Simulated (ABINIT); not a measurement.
**RbCl (Pm-3m): G0W0 with ABINIT, start to end**

How does a plane-wave GW calculation on RbCl (Pm-3m) run from the first input to the gap?

Method: LDA and many-body steps on it, plane waves, in ABINIT 10.8.3.

### 1. The starting structure

It takes space group Pm-3m (No. 221, cubic). The conventional cell has a = 3.936 Å, b = 3.936 Å, c = 3.936 Å, α = 90.00°, β = 90.00°, γ = 90.00°. Nearest to Rb lie 8 Cl at 3.41 Å. Nearest to Cl lie 8 Rb at 3.41 Å. Farther neighbours and most contacts between anions are not listed.

The cell and positions are those that the Materials Project relaxed with its own functionals (PBE, PBE+U or r2SCAN), kept fixed. This is not the form that RbCl usually takes at ambient conditions.

### 2. Ground state

This step: ABINIT 10.8.3; DFT, LDA, plane waves, norm-conserving pseudopotentials.

The ground-state density comes first.

Input file run.abi:

```
acell 3*1.0 Angstrom
rprim 
  3.935970510000 0.000000000000 0.000000000000
  0.000000000000 3.935970510000 0.000000000000
  0.000000000000 0.000000000000 3.935970510000
ntypat 2
znucl 37 17
natom 2
typat 1 2
xred 
  0.000000000000 0.000000000000 0.000000000000
  0.500000000000 0.500000000000 0.500000000000
pp_dirpath "pseudos"
pseudos "Rb.upf, Cl.upf"
ecut 24
ngkpt 6 6 6
nshiftk 1
shiftk 0 0 0
kptopt 1
chksymbreak 0
nband 13
occopt 1
tolvrs 1e-10
nstep 60
prtwf 0
optforces 0
optstress 0
indata_prefix "in"
outdata_prefix "out"
tmpdata_prefix "tmp"
```

Launch:

```bash
$ OMP_NUM_THREADS=1 mpirun -n 4 abinit run.abi > log
```

Numbers of over 12 decimals in the logs are rounded to 6 here.

What it wrote:

```text
.Version 10.8.3 of ABINIT. v10.8.2 released Aug 2026.

 Symmetries : space group Pm -3 m (#221); Bravais cP (primitive cubic)
================================================================================
 Values of the parameters that define the memory need of the present run
     intxc =       0    ionmov =       0      iscf =       7    lmnmax =       6
     lnmax =       6     mgfft =      36  mpssoang =       3    mqgrid =    3001
     natom =       2  nloc_mem =       1    nspden =       1   nspinor =       1
    nsppol =       1      nsym =      48    n1xccc =    2501    ntypat =       2
    occopt =       1   xclevel =       1
-    mband =          13        mffmem =           1         mkmem =           5
       mpw =        2332          nfft =       46656          nkpt =          20
================================================================================
  Rough estimation (10% accuracy) of disk space for files :
================================================================================

--------------------------------------------------------------------------------
------------- Echo of variables that govern the present computation ------------
--------------------------------------------------------------------------------
 -outvars: echo values of preprocessed input variables --------
            acell      1.8897261259E+00  1.8897261259E+00  1.8897261259E+00 Bohr

      chksymbreak           0
             ecut      2.40000000E+01 Hartree
-          fftalg         312

              ixc       -1012
              kpt      0.00000000E+00  0.00000000E+00  0.00000000E+00
                       1.66666667E-01  0.00000000E+00  0.00000000E+00
                       3.33333333E-01  0.00000000E+00  0.00000000E+00
                       5.00000000E-01  0.00000000E+00  0.00000000E+00
                       1.66666667E-01  1.66666667E-01  0.00000000E+00
                       3.33333333E-01  1.66666667E-01  0.00000000E+00
                       5.00000000E-01  1.66666667E-01  0.00000000E+00
                       3.33333333E-01  3.33333333E-01  0.00000000E+00
                       5.00000000E-01  3.33333333E-01  0.00000000E+00
   [... 9 further rows ...]
                       5.00000000E-01  5.00000000E-01  3.33333333E-01
                       5.00000000E-01  5.00000000E-01  5.00000000E-01
         kptrlatt        6    0    0      0    6    0      0    0    6
          kptrlen      4.46274378E+01
P           mkmem           5
            natom           2
            nband          13
            ngfft          36      36      36
             nkpt          20
            nstep          60
             nsym          48
           ntypat           2
              occ      2.000000  2.000000  2.000000  2.000000  2.000000  2.000000
                       2.000000  2.000000  0.000000  0.000000  0.000000  0.000000
                       0.000000
        optforces           0
        optstress           0
            prtwf           0
            rprim      3.9359705100E+00  0.0000000000E+00  0.0000000000E+00
[...]
spgroup         221

           tolvrs      1.00000000E-10

             xred      0.0000000000E+00  0.0000000000E+00  0.0000000000E+00
[...]
znucl       37.00000   17.00000

================================================================================

 chkinp: Checking input parameters for consistency.

================================================================================
== DATASET  1 ==================================================================
-   mpi_nproc: 4, omp_nthreads: 1 (-1 if OMP is not activated)

--- !DatasetInfo
iteration_state: {dtset: 1, }
dimensions: {natom: 2, nkpt: 20, mband: 13, nsppol: 1, nspinor: 1, nspden: 1, mpw: 2332, }
cutoff_energies: {ecut:  24.0, pawecutdg:  -1.0, }
electrons: {nelect:   1.60000000E+01, charge:   0.00000000E+00, occopt:   1.00000000E+00, tsmear:   1.00000000E-02, }

 Real(R)+Recip(G) space primitive vectors, cartesian coordinates (Bohr,Bohr^-1):
 R(1)=  7.4379063  0.0000000  0.0000000  G(1)=  0.1344464  0.0000000  0.0000000
 R(2)=  0.0000000  7.4379063  0.0000000  G(2)=  0.0000000  0.1344464  0.0000000
 R(3)=  0.0000000  0.0000000  7.4379063  G(3)=  0.0000000  0.0000000  0.1344464
 Unit cell volume ucvol=  4.1148320E+02 bohr^3
 Angles (23,13,12)=  9.00000000E+01  9.00000000E+01  9.00000000E+01 degrees

 getcut: wavevector=  0.0000  0.0000  0.0000  ngfft=  36  36  36
         ecut(hartree)=     24.000   => boxcut(ratio)=   2.19473

--- Pseudopotential description ------------------------------------------------
- Rb Generated using ONCVPSP code by D. R. Hamann
- 37.00000   9.00000  180309                  znucl, zion, pspdat
12 -1012 2 -1 2226                            pspcod,pspxc,lmax,lloc,mmax
     nproj     2     2     2
  pspatm : epsatm=   34.43095479
         --- l  ekb(1:nproj) -->
[...]
pspatm: atomic psp has been read  and splines computed

- Cl Generated using ONCVPSP code by D. R. Hamann
- 17.00000   7.00000  180309                  znucl, zion, pspdat
12 -1012 2 -1 1016                            pspcod,pspxc,lmax,lloc,mmax
     nproj     2     2     2
  pspatm : epsatm=    8.88507506
         --- l  ekb(1:nproj) -->
[...]
2   -2.920207   -0.831515
 pspatm: atomic psp has been read  and splines computed

   6.93056478E+02                                ecore*ucvol(ha*bohr**3)
--------------------------------------------------------------------------------

_setup2: Arith. and geom. avg. npw (full set) are    2312.403    2312.382

================================================================================

--- !BeginCycle
iteration_state: {dtset: 1, }
solver: {iscf: 7, nstep: 60, nline: 4, wfoptalg: 0, }
tolerances: {tolvrs: 1.00E-10, }

     iter   Etot(hartree)      deltaE(h)  residm     vres2
 ETOT  1  -43.625752825102    -4.363E+01 1.172E-01 8.524E+01
 ETOT  2  -43.648843154460    -2.309E-02 9.698E-03 3.529E+00
 ETOT  3  -43.650099599758    -1.256E-03 1.464E-03 1.112E+00
 ETOT  4  -43.650245950375    -1.464E-04 7.087E-04 5.461E-03
 ETOT  5  -43.650246330031    -3.797E-07 1.046E-03 3.941E-05
 ETOT  6  -43.650246334747    -4.717E-09 1.399E-03 1.626E-06
 ETOT  7  -43.650246334886    -1.383E-10 5.998E-04 4.542E-08
 ETOT  8  -43.650246334891    -4.967E-12 3.655E-04 6.914E-10
 ETOT  9  -43.650246334890     5.969E-13 3.672E-04 5.337E-12

 At SCF step    9       vres2   =  5.34E-12 < tolvrs=  1.00E-10 =>converged.

--- !ResultsGS
iteration_state: {dtset: 1, }
comment   : Summary of ground state results
lattice_vectors:
- [  7.4379063,   0.0000000,   0.0000000, ]
- [  0.0000000,   7.4379063,   0.0000000, ]
- [  0.0000000,   0.0000000,   7.4379063, ]
lattice_lengths: [   7.43791,    7.43791,    7.43791, ]
lattice_angles: [ 90.000,  90.000,  90.000, ] # degrees, (23, 13, 12)
lattice_volume:   4.1148320E+02
convergence: {deltae:  5.969E-13, res2:  5.337E-12, residm:  3.672E-04, diffor:  0.000E+00, }
etotal    :  -4.36502463E+01
entropy   :   0.00000000E+00
fermie    :  -1.69342842E-02
cartesian_stress_tensor: null
pressure_GPa: null
xred      :
- [  0.0000E+00,   0.0000E+00,   0.0000E+00, Rb]
- [  5.0000E-01,   5.0000E-01,   5.0000E-01, Cl]
cartesian_forces: null
force_length_stats: {min: null, max: null, mean: null, }

 Integrated electronic density in atomic spheres:
 ------------------------------------------------
 Atom  Sphere_radius  Integrated_density
    1        2.00000          5.99947195
    2        2.00000          5.03206509
================================================================================

 ----iterations are completed or convergence reached----

 Mean square residual over all n,k,spin=   44.570E-07; max=  36.724E-05
 reduced coordinates (array xred) for    2 atoms
       0.000000000000      0.000000000000      0.000000000000
       0.500000000000      0.500000000000      0.500000000000
 rms dE/dt=  0.0000E+00; max dE/dt=  0.0000E+00; dE/dt below (all hartree)
    1       0.000000000000      0.000000000000      0.000000000000
    2       0.000000000000      0.000000000000      0.000000000000

 cartesian coordinates (angstrom) at end:
    1      0.000000     0.000000     0.000000
    2      1.967985     1.967985     1.967985
 length scales=  1.889726125908  1.889726125908  1.889726125908 bohr
              =  1.000000000000  1.000000000000  1.000000000000 angstroms
 prteigrs : about to open file out_EIG
 Fermi (or HOMO) energy (hartree) =  -0.01693   Average Vxc (hartree)=  -0.32565
 Eigenvalues (hartree) for nkpt=  20  k points:
 kpt#   1, nband= 13, wtk=  0.00463, kpt=  0.0000  0.0000  0.0000 (reduced coord)
  -0.91673   -0.46998   -0.32537   -0.32537   -0.32537   -0.02048   -0.02048   -0.02048
   0.14930    0.20090    0.20090    0.38104    0.38104
 prteigrs : prtvol=0 or 1, do not print more k-points.

--- !EnergyTerms
iteration_state     : {dtset: 1, }
comment             : Components of total free energy in Hartree
kinetic             :  1.28411824148638E+01
hartree             :  6.45003414987534E+00
xc                  : -1.15142136546792E+01
Ewald energy        : -3.15876931880522E+01
psp_core            :  1.68428863202550E+00
local_psp           : -2.25858502844461E+01
non_local_psp       :  1.06200559552295E+00
total_energy        : -4.36502463348900E+01
total_energy_eV     : -1.18778371275091E+03
band_energy         : -4.99785927307089E+00

== END DATASET(S) ==============================================================
================================================================================

 -outvars: echo values of variables after computation  --------
           etotal     -4.3650246335E+01
            nband          13
             nkpt          20
          spgroup         221
 [... the other variables as echoed above ...]

 Calculation completed.
```

Wall time 18 s (4 MPI ranks of AMD EPYC 7571, shared host); peak memory 0.3 GiB; 69 s of CPU time.

Numbers from this step:

```
total energy               : -1187.7837 eV
gap                        : 4.523 eV
k of the valence top       : 0.5, 0.5, 0
k of the conduction bottom : 0, 0, 0
least direct gap           : 4.620 eV
```

The gap is indirect, with the least direct gap 0.10 eV higher.

(Continued in part 2 of 3.)

[Paths, hosts, dates, memory and timing lines, banners, echoed tables and standing remarks are left out of the program output.]

[Logs are printed without paths, hosts, clocks, repeated set-up lines and the standing remarks that a program may print on its own settings, such as how far it seeks lower states.]

[Runs of the session that timed out or met a known fault of the program may be left out.]

[Hosts, paths, dates, database ids (printed as entryN), source tags and the programs' standing remarks are cut or masked in the printed files.]

[G0W0 gaps are taken among the corrected bands and points alone; a level outside them can change the order at an edge.]

[Where the unnamed code stands beside ABINIT at settings called matched, ABINIT's density can come from a denser mesh and the files from another edition; pairs whose starting gaps differed by over 0.03 eV were left out, so agreement reads better than it is.]
